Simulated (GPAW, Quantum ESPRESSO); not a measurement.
# Al (Aluminum, Fm-3m): the Al K absorption edge, part 2 of 2

Do two independent programs agree on the Al K edge of Al (Aluminum, Fm-3m)? The same cell and functional are run with XSpectra and with GPAW.

Quantum ESPRESSO 7.5 and GPAW 26.7.0; core-hole supercells, plane-wave PAW LDA.

So far. Step 10 (Ground state of the crystal (GPAW)): The mesh shows no gap, so the system is treated as a metal and the core electron is put at the Fermi level (neutral cell). Step 11 (Spectrum without a core hole, Al atom 1 (GPAW)): Main maxima below 22 eV (height): 1.5 eV (0.67), 3.3 eV (0.76), 6.2 eV (1.19) and 15.2 eV (1.26). 

## (13) Spectrum with XCH, Al atom 1 (GPAW)

The holes are 5.7 Å apart. The excited electron is kept in the cell, where it fills the lowest empty states and screens the hole. After the field has converged, empty bands are computed with the density fixed and the dipole matrix elements are summed.

xas.py

```python
import numpy as np
from ase import Atoms
from ase.parallel import parprint, paropen
from gpaw import GPAW, PW, FermiDirac, Mixer, MixerDif, setup_paths
from gpaw.test import gen
setup_paths.insert(0, '.')
gen('Al', name='fch1s', xcname='LDA', corehole=(1, 0, 1), write_xml=True)
from gpaw.mpi import world
world.barrier()

atoms = Atoms('Al8',
    cell=[[0, 4.04961, 4.04961],
     [4.04961, 0, 4.04961],
     [4.04961, 4.04961, 0]],
    scaled_positions=[[0, 0, 0],
     [0, 0, 0.5],
     [0, 0.5, 0],
     [0.5, 0, 0],
     [0, 0.5, 0.5],
     [0.5, 0, 0.5],
     [0.5, 0.5, 0],
     [0.5, 0.5, 0.5]],
    pbc=True)
atoms.calc = calc = GPAW(legacy_gpaw=True, mode=PW(500), xc='LDA', setups={0: 'fch1s'},
    kpts={'size': (5, 5, 5), 'gamma': True}, occupations=FermiDirac(0.1),
    charge=-1, mixer=Mixer(0.1, 5, 50), maxiter=150,
    convergence={'density': 0.0001}, txt='scf.txt')
energy = atoms.get_potential_energy() + calc.get_reference_energy()
ef = calc.get_fermi_level()
out = dict(energy=energy, fermi=ef, forces=atoms.get_forces().tolist())
parprint(f'all-electron energy {energy:.4f} eV, Fermi level {ef:.4f} eV')
ev = np.array([[calc.get_eigenvalues(k, s) for k in range(len(calc.get_ibz_k_points()))] for s in range(calc.get_number_of_spins())])
out['homo'], out['lumo'], out['counts'] = ev[ev < ef].max(), ev[ev > ef].min(), sorted(set((ev < ef).sum((0, 2)).tolist()))
out['filled'] = (ev[:, 0] < ef).sum(1).tolist()

from ase.units import Ha
from gpaw.xas import dipole_matrix_elements
nb = int(calc.get_number_of_electrons() / 2) + 82
top, nb = nb, nb + 8 + nb // 12
nscf = calc.fixed_density(kpts={'size': (7, 7, 7), 'gamma': True}, nbands=nb,
    convergence={'bands': top, 'eigenstates': 1e-5}, maxiter=60, txt='nscf.txt')
cell = atoms.cell.array
ops = [cell.T @ U.T @ np.linalg.inv(cell.T) for U in nscf.wfs.kd.symmetry.op_scc]
E = np.arange(-6, 34, 0.1)
fwhm = np.interp(E, [4, 25], [0.9, 3.5])
Y, X, zero, highest = 0, 0, 1e9, 1e9
for spin in range(nscf.get_number_of_spins()):
    wfs = nscf.wfs
    A = dipole_matrix_elements(wfs.setups[0])
    eps = np.zeros((wfs.kd.nibzkpts, nb))
    d = np.zeros((3, A.shape[1], wfs.kd.nibzkpts, nb), complex)
    for kpt in wfs.kpt_u:
        if kpt.s == spin and 0 in kpt.P_ani:
            eps[kpt.k] = kpt.eps_n * Ha
            d[:, :, kpt.k] = (kpt.weight * wfs.nspins / 2) ** 0.5 * np.inner(A, kpt.P_ani[0])
    world.sum(eps)
    world.sum(d)
    T = np.einsum('amkn,bmkn->abkn', d, d.conj()).real
    T = sum(np.einsum('ai,ijkn,bj->abkn', R, T, R) for R in ops) / len(ops)
    empty = eps > ef
    zero, highest = min(zero, eps[empty].min()), min(highest, eps[:, top - 1].min())
    lines = [(eps, T, empty)] if spin == 0 else lines + [(eps, T, empty)]
for eps, T, empty in lines:
    f = np.einsum('aakn->akn', T).reshape(3, -1)
    x = eps.ravel() - zero
    w = np.interp(x, E, fwhm) / 2.35482
    g = np.exp(-0.5 * ((E[:, None] - x) / w) ** 2) / (w * (2 * np.pi) ** 0.5)
    Y = Y + (f * empty.ravel()) @ g.T
    X = X + (f * ~empty.ravel()) @ g.T
out.update(E=E.round(2).tolist(), xas=Y.tolist(), xes=X.tolist(), zero=zero, valid=highest - zero, nk=len(eps), nb=nb)
for i in range(0, len(E), 10):
    parprint(f'{E[i]:7.2f}', *(f'{v:10.3e}' for v in Y[:, i]))
import json
with paropen('out.json', 'w') as f:
    json.dump(out, f)
```

The run is started by

```console
$ OMP_NUM_THREADS=1 mpirun -n 4 gpaw python xas.py
```

The Al K spectrum, Al atom 1, excited-electron core hole (neutral cell) (energy from the lowest empty level; intensity scaled to a mean of 1 over the first 20 eV):

```csv
E (eV),intensity
-2.0,0.00
-1.5,0.00
-1.0,0.00
-0.5,0.07
0.0,0.37
0.5,0.70
1.0,0.90
1.5,0.94
2.0,1.02
2.5,1.12
3.0,1.13
3.5,1.15
4.0,1.53
4.5,1.57
5.0,1.40
5.5,1.35
6.0,1.23
6.5,1.14
7.0,1.00
7.5,0.93
8.0,0.94
8.5,0.93
9.0,0.91
9.5,0.93
10.0,0.96
10.5,1.01
11.0,1.11
11.5,1.19
12.0,1.18
12.5,1.11
13.0,1.06
13.5,1.05
14.0,1.03
14.5,0.98
15.0,0.92
15.5,0.88
16.0,0.87
16.5,0.86
17.0,0.82
17.5,0.77
18.0,0.73
18.5,0.70
19.0,0.68
19.5,0.67
20.0,0.65
20.5,0.62
21.0,0.58
21.5,0.53
22.0,0.48
22.5,0.43
23.0,0.38
23.5,0.33
24.0,0.29
24.5,0.26
25.0,0.23
25.5,0.22
26.0,0.21
26.5,0.22
27.0,0.24
27.5,0.29
28.0,0.36
28.5,0.45
29.0,0.57
```

Main maxima below 24 eV (height): 2.8 eV (1.14), 4.3 eV (1.63) and 11.7 eV (1.20). 

The total-energy difference is 1563.59 eV. With the free-atom term of -13.88 eV for this edge, the photon energy is 1549.70 eV.

## (14) The two programs side by side

The line shapes differ (Lorentzian half width 0.4 eV up to 4 eV, rising linearly to 1.75 eV at 25 eV (not a setting of the program: the run's 0.4 eV curve was folded afterwards with a further Lorentzian above 4 eV), against Gaussian full width 0.9 eV up to 4 eV, rising linearly to 3.5 eV at 25 eV), so both get a further Gaussian of 1.5 eV full width before they are compared; the Lorentzian tails remain.

```csv
E (eV),XSpectra,GPAW
-2.00,0.08,0.00
-1.25,0.13,0.04
-0.50,0.27,0.19
0.25,0.52,0.52
1.00,0.78,0.81
1.75,0.94,0.98
2.50,1.05,1.09
3.25,1.20,1.21
4.00,1.35,1.39
4.75,1.37,1.43
5.50,1.31,1.33
6.25,1.21,1.18
7.00,1.09,1.04
7.75,1.01,0.95
8.50,0.99,0.93
9.25,0.99,0.93
10.00,1.02,0.98
10.75,1.04,1.06
11.50,1.08,1.14
12.25,1.11,1.13
13.00,1.07,1.08
13.75,1.01,1.03
14.50,0.97,0.97
15.25,0.94,0.91
16.00,0.89,0.87
16.75,0.84,0.83
17.50,0.80,0.78
18.25,0.76,0.72
19.00,0.72,0.69
19.75,0.68,0.66
20.50,0.64,0.61
21.25,0.59,0.55
22.00,0.54,0.48
22.75,0.49,0.41
23.50,0.45,0.34
24.25,0.41,0.28
25.00,0.39,0.24
25.75,0.39,0.22
26.50,0.41,0.23
27.25,0.46,0.28
28.00,0.53,0.37
28.75,0.64,0.48
```

```csv
,XSpectra,GPAW
k mesh of the spectrum,6×6×6,7×7×7
cutoff (eV),544,500
"highest intensity below 16 eV after the common broadening, eV (height)",4.4 (1.38),4.5 (1.44)
"zero, corrected photon energy (eV)",1549.8,1549.7
"core time, hole field and spectrum",3.5 min,–
```

## (15) What the core hole does

XSpectra's curves. Both curves are counted from their own zero, so only the shift of weight within the empty states shows.

```csv
E (eV),no hole,XCH
-2.0,0.04,0.06
-1.0,0.07,0.10
0.0,0.24,0.37
1.0,0.59,0.80
2.0,0.55,0.97
3.0,0.71,0.95
4.0,0.82,1.42
5.0,0.92,1.30
6.0,1.08,1.25
7.0,1.08,0.96
8.0,1.07,1.02
9.0,0.95,0.90
10.0,0.92,1.12
11.0,1.16,0.94
12.0,1.15,1.28
13.0,1.21,1.30
14.0,1.25,0.83
15.0,1.20,1.24
16.0,1.34,0.87
17.0,1.25,0.92
18.0,1.12,0.77
19.0,1.01,0.81
20.0,1.00,0.75
21.0,1.00,0.60
22.0,0.83,0.59
23.0,0.71,0.47
24.0,0.55,0.32
25.0,0.35,0.26
26.0,0.33,0.29
27.0,0.23,0.24
28.0,0.22,0.31
29.0,0.35,0.60
30.0,0.48,0.92
31.0,0.66,1.38
32.0,1.27,1.35
```

With each curve scaled to its own mean, the area from −2 to 6 eV with the hole is 6.5 against 4.5, and the centre of weight from −1 to 20 eV moves by -1.4 eV: the hole pulls the absorber's empty states down.

## (16) What came out

| Item | Value |
| --- | --- |
| absorber and edge | Al K, atom 1 of the ground-state input (counted from 1) |
| surroundings | 12 Al at 2.86 Å (cuboctahedral, site symmetry m-3m) |
| highest intensity below 16 eV (XSpectra, narrow line) | 4.0 eV above the zero, height 1.43 |
| photon energy of the zero, with the added terms | 1549.8 eV (raw 1563.6 eV; LDA puts this hole about 7 eV below PBE, itself good to a few eV) |

The two programs agree closely: 5 % r.m.s. remains over the first 14 eV after a relative shift of 0.0 eV, and their photon-energy zeros differ by 0.1 eV. In XSpectra the Al K edge of atom 1, with 12 Al at 2.86 Å (cuboctahedral, site symmetry m-3m), has its highest intensity of the first 16 eV at 4.0 eV above the zero, near 1554 eV in photon energy (LDA puts this hole about 7 eV below PBE, itself good to a few eV), 1.4 times the mean level of the first 20 eV (Lorentzian half width 0.4 eV). In XSpectra: With each curve scaled to its own mean, the area from −2 to 6 eV with the hole is 6.5 against 4.5, and the centre of weight from −1 to 20 eV moves by -1.4 eV: the hole pulls the absorber's empty states down. In GPAW: With each curve scaled to its own mean, the area from −2 to 6 eV with the hole is 6.9 against 4.6, and the centre of weight from −1 to 20 eV moves by -1.5 eV: the hole pulls the absorber's empty states down. 3 further runs of this session are left out of this account as redundant. The holes are only 5.7 Å apart, so the shape is probably not converged with cell size; no larger cell was run here. The structure is a published determination, not relaxed.

[Logs are printed without paths, hosts, clocks, repeated set-up lines and the standing remarks that a program may print on its own settings, such as how far it seeks lower states.]

[Hosts, paths, dates, database ids (printed as entryN), source tags and the programs' standing remarks are cut or masked in the printed files.]

[Lists of maxima count a maximum above −3 eV only where it reaches 4 % of the highest in the window and stands out from its surroundings by 2 % of it (1.5 % where it reaches 55 %); shoulders and weaker maxima are passed over, and of the rest the first, up to two pre-edge ones and the few strongest are named.]
